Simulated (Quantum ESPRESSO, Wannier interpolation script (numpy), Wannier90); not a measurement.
# Co: anisotropy of the anomalous Hall effect, part 2 of 2

The moments of Co are set along different axes. Does the Hall vector follow them, and does its size change?

Quantum ESPRESSO and Wannier90; PBE, plane waves, spinors with spin–orbit coupling; Wannier interpolation.

So far. Step 3 (Non-self-consistent run): The Davidson solver's overlap matrix lost its positive definiteness, a known stop of this solver when many empty states are asked for; the log doesn't name the cause. The step is repeated with the slower conjugate-gradient solver. Step 8 (Self-consistent run, Quantum ESPRESSO): The run ends ferromagnetic, in the typed pattern.

## Step 9: Wannier90

Level of this step: PBE plane-wave DFT on spinors with spin-orbit coupling, PseudoDojo norm-conserving fully relativistic potentials; Wannier functions (Wannier90).

Wannier90 is run for this member, with up to 200 localisation steps.

w.win

```
num_wann = 36
num_bands = 74
exclude_bands = 1-16
dis_win_max = 65.72
dis_froz_max = 21.73
dis_num_iter = 200
dis_conv_tol = 1e-7
dis_mix_ratio = 0.8
num_iter = 200
conv_tol = 1e-6
conv_window = 4
num_print_cycles = 50
guiding_centres = true
spinors = true
spn_formatted = true
write_u_matrices = true
begin projections
f=0.333333,0.666667,0.250000:s;p;d
f=0.666667,0.333333,0.750000:s;p;d
end projections
begin unit_cell_cart
ang
 2.50740000 0.00000000 0.00000000
 -1.25370000 2.17147210 0.00000000
 0.00000000 0.00000000 4.06990000
end unit_cell_cart
begin atoms_frac
Co 0.33333333 0.66666667 0.25000000
Co 0.66666667 0.33333333 0.75000000
end atoms_frac
mp_grid = 6 6 4
begin kpoints
 0.0000000000 0.0000000000 0.0000000000
 0.0000000000 0.0000000000 0.2500000000
 0.0000000000 0.0000000000 0.5000000000
 ... (the rest of the uniform mesh)
end kpoints
```

Command:

```sh
OMP_NUM_THREADS=1 mpirun -n 8 wannier90.x w > wannier90.out
```

The log of the run:

```text
[excerpt: banners, tables of k-points and intermediate centres left out]
                                    SYSTEM
                                    ------
                              Lattice Vectors (Ang)
                    a_1     2.507400   0.000000   0.000000
                    a_2    -1.253700   2.171472   0.000000
                    a_3     0.000000   0.000000   4.069900
                   Unit Cell Volume:      22.15958  (Ang^3)
                        Reciprocal-Space Vectors (Ang^-1)
                    b_1     2.505857   1.446757  -0.000000
[...]
 All done: wannier90 exiting
```

This step gave:

```
gauge-invariant spread : 20.08 Å²
diagonal spread        : 0.02488 Å²
off-diagonal spread    : 5.978 Å²
total spread           : 26.08 Å²
```

## Step 10: Berry-phase sums

The same sums are made on Wannier90's model.

berry.in

```
seed = w
model = wannier90
reduce_mesh = true
fermi_energy = 18.72962
temperature = 300
threads = 8
electrons = 18
moments = 0.458 0.000 1.710  0.458 -0.000 1.710
meshes = 30 30 20  60 60 40  90 90 60
outer_window = 9.59 65.72
frozen_window = 9.59 21.73
l_leaves_out = 2 5  # p shells of the metals
broadening = 0.05
plane = -0.5 -0.5 -0.0  1 0 0  0 1 0
plane_points = 61
node_window = 0.2
node_mesh = 14
```

Command:

```sh
python berry.py berry.in
```

The log of the run:

```text
Wannier interpolation of Berry-phase quantities

 bands 74, functions 36, k-points 144 (6 6 4), neighbours 8
 states in the outer window: 54 to 72; frozen: 20 to 24
 subspace: Omega_I = 20.0782 A^2 [...]; least singular value of the projections 2.57e-01; [...]; share on the trial orbitals 0.9777
 total spread 26.0810 A^2
   n      centre (A)                     spread (A^2)
   1   -0.1200    1.9420    0.9680     0.8177
   2   -0.1924    1.9282    1.0733     0.8256
   3   -0.0195    1.4835    1.5780     0.9034
   4   -0.0326    1.5030    0.4502     0.9004
   5    0.5717    1.5820    0.9842     0.8800
   6    0.5828    1.6623    1.0495     0.8999
[...]
sums are averaged over 4 operations of the point group (2 with time reversal)
 Fermi level of the model for 18 electrons at 300 K: 18.7422 eV (+13 meV from the typed one)
 model ready after 13 s

 anomalous Hall conductivity at the Fermi level (S/cm)
   mesh            T = 0: yz          zx          xy    |  T: yz          zx          xy       seconds   points summed
   30   30   20        -34.1         0.0      -373.4  |        90.0         0.0      -407.3       7.2     18000
   60   60   40        -54.5         0.0      -369.7  |       316.5         0.0      -385.9      15.7     40608
   90   90   60        -61.3         0.0      -313.1  |        75.0         0.0      -420.9      48.2    130176
 mesh 30 30 20: spin Hall z:xy x:yz y:zx     -59.4    1120.6      -5.9; orbital    1715.7    1989.0    1892.5; Nernst  -0.929   0.000   0.049
 mesh 60 60 40: spin Hall z:xy x:yz y:zx     -60.8    1160.1    -100.7; orbital    1671.6    1967.6    1897.5; Nernst  -4.756   0.000   0.329
 mesh 90 90 60: spin Hall z:xy x:yz y:zx     -61.6    1207.4    -123.1; orbital    1673.9    1975.2    1895.7; Nernst  -2.567   0.000   0.137
 largest part removed by the averaging on the shifted mesh 30 30 20 (noise of model and mesh): ahc 117, shc 61, ohc 51

 at the Fermi level, T = 300 K: states below 18.002, density of states 1.811 /eV a cell
 anomalous Nernst conductivity yz zx xy (A/(m K)):    -2.567     0.000     0.137
 plasma energies xx yy zz (eV):    6.283    6.263    6.407
 spin moment of the model (muB):    0.856    0.000    3.197
 orbital moment about the atoms (muB):   0.0461   0.0000   0.1808
 spin Hall conductivity ((hbar/e) S/cm); rows current, columns field
   x         0.0     -191.3        0.0
           150.5        0.0     1207.4
             0.0      106.0        0.0
   y        30.6        0.0    -1300.5
             0.0      -16.7        0.0
          -123.1        0.0      -24.6
   z         0.0      -61.6        0.0
            72.3        0.0     -317.4
             0.0      -33.1        0.0
 orbital (atom-centred) Hall conductivity ((hbar/e) S/cm); rows current, columns field
   x         0.0      -21.1        0.0
            10.2        0.0     1975.2
             0.0    -1875.1        0.0
   y         8.6        0.0    -2004.4
             0.0       -9.1        0.0
          1895.7        0.0     -124.7
   z         0.0     1673.9        0.0
         -1665.1        0.0     -104.8
             0.0       20.6        0.0
[...]
curvature map on 61 x 61 points: largest |Omega| x y z (A^2)        2.0        1.7       13.6

 touching points of neighbouring bands within 0.2 eV: 40 found (15 s; the search isn't exhaustive)
    k (fractional)              lower band  E-EF (eV)  Chern number
  -0.3254  -0.0088  -0.4919       18      -0.075 line or unresolved
   0.4235  -0.0575  -0.4380       18       0.196 line or unresolved
  -0.0667  -0.0576  -0.2083       20       0.082 line or unresolved
   0.1592  -0.1145  -0.0347       20      -0.194 line or unresolved
   0.1187  -0.0575   0.2012       20       0.068 line or unresolved
   0.0258  -0.0069   0.0446       20      -0.130 line or unresolved
   0.3603  -0.4230  -0.4370       18       0.190 line or unresolved
   0.0267  -0.3313  -0.4868       18      -0.110 line or unresolved
  -0.0596   0.4071  -0.4547       18       0.115 line or unresolved
  -0.0015   0.4450  -0.4966       16       0.003 line or unresolved
   0.4348  -0.0006  -0.4939       16      -0.026 line or unresolved
  -0.3228   0.0237   0.4830       18      -0.134 line or unresolved
   0.3249  -0.3342   0.4918       18      -0.076 line or unresolved
  -0.0222  -0.3107   0.4885       18      -0.101 line or unresolved
  -0.0049   0.0236  -0.0034       21      -0.072 line or unresolved
  -0.4094   0.3521  -0.4534       18       0.129 line or unresolved
   0.0669   0.0576   0.2085       20       0.083 line or unresolved
  -0.3212   0.3003   0.4827       18      -0.136 line or unresolved
  -0.0647   0.1329   0.2180       20       0.099 line or unresolved
   0.0656  -0.1245   0.2082       20       0.082 line or unresolved
  -0.1312   0.0638   0.2162       20       0.091 line or unresolved
   0.0158   0.0089   0.0058       21      -0.072 line or unresolved
  -0.3249   0.3344  -0.4918       18      -0.076 line or unresolved
   0.0630   0.0666  -0.2150       20       0.092 line or unresolved
  -0.0138   0.0248  -0.0071       21      -0.072 line or unresolved
  -0.0104   0.4569  -0.4996       17       0.083 line or unresolved
  -0.4692  -0.0588  -0.4257       16       0.001 line or unresolved
   0.0132  -0.4530   0.4996       17       0.073 line or unresolved
  -0.0581  -0.3476  -0.4561       18       0.110 line or unresolved
   0.2818   0.0698  -0.4984       17      -0.131 line or unresolved
  -0.3654  -0.0001   0.4996       17      -0.033 line or unresolved
   0.3650  -0.4178   0.4452       18       0.170 line or unresolved
  -0.3055   0.3486   0.4989       17      -0.116 line or unresolved
  -0.0002  -0.3523   0.4999       17      -0.048 line or unresolved
  -0.4474   0.4521  -0.4999       17       0.057 line or unresolved
   0.4844   0.4834   0.4578       16       0.051 line or unresolved
  -0.3443  -0.0626   0.4540       18       0.111 line or unresolved
  -0.0525  -0.3702   0.4390       18       0.196 line or unresolved
   0.3448   0.0617  -0.4547       18       0.110 line or unresolved
  -0.4721  -0.4710  -0.4282       16       0.005 line or unresolved

 done after 107 s
```

Wall time 1.8 min (8 threads); peak memory 0.6 GiB.

The model could not be held against a path, so its sums are not taken as properties.

This step gave:

| Property | Result |
| --- | --- |
| least singular value of the projections | 0.2572 |

## Step 11: What came out

```yaml
comparison: none obtained
```

**Reading.** Fewer than two runs gave values that stand (spin along (0.00, 0.00, 1.00): the model could not be checked on a path, spin along (0.26, 0.00, 0.97): the model could not be checked on a path, spin along (0.50, 0.00, 0.87): the model could not be checked on a path, spin along (0.71, 0.00, 0.71): the model could not be checked on a path, spin along (0.87, 0.00, 0.50): the model could not be checked on a path, spin along (0.97, 0.00, 0.26): the model could not be checked on a path and spin along (1.00, 0.00, 0.00): the model could not be checked on a path), so the series gives no comparison.

[Logs and program files are shortened in this print: banners, set-up blocks, solver, clock and traceback lines can be left out without a mark of their own.]

[Logs are printed without paths, hosts, clocks, repeated set-up lines and the standing remarks that a program may print on its own settings, such as how far it seeks lower states.]

[Hosts, paths, dates, database ids (printed as entryN), source tags and the programs' standing remarks are cut or masked in the printed files.]

[Where a cell is said to come from a database of computed structures, the database is the Materials Project.]

[Lattice constants of own cells that a recipe calls measured were typed without a cited source.]

[This study's Quantum ESPRESSO runs used version 7.5.]
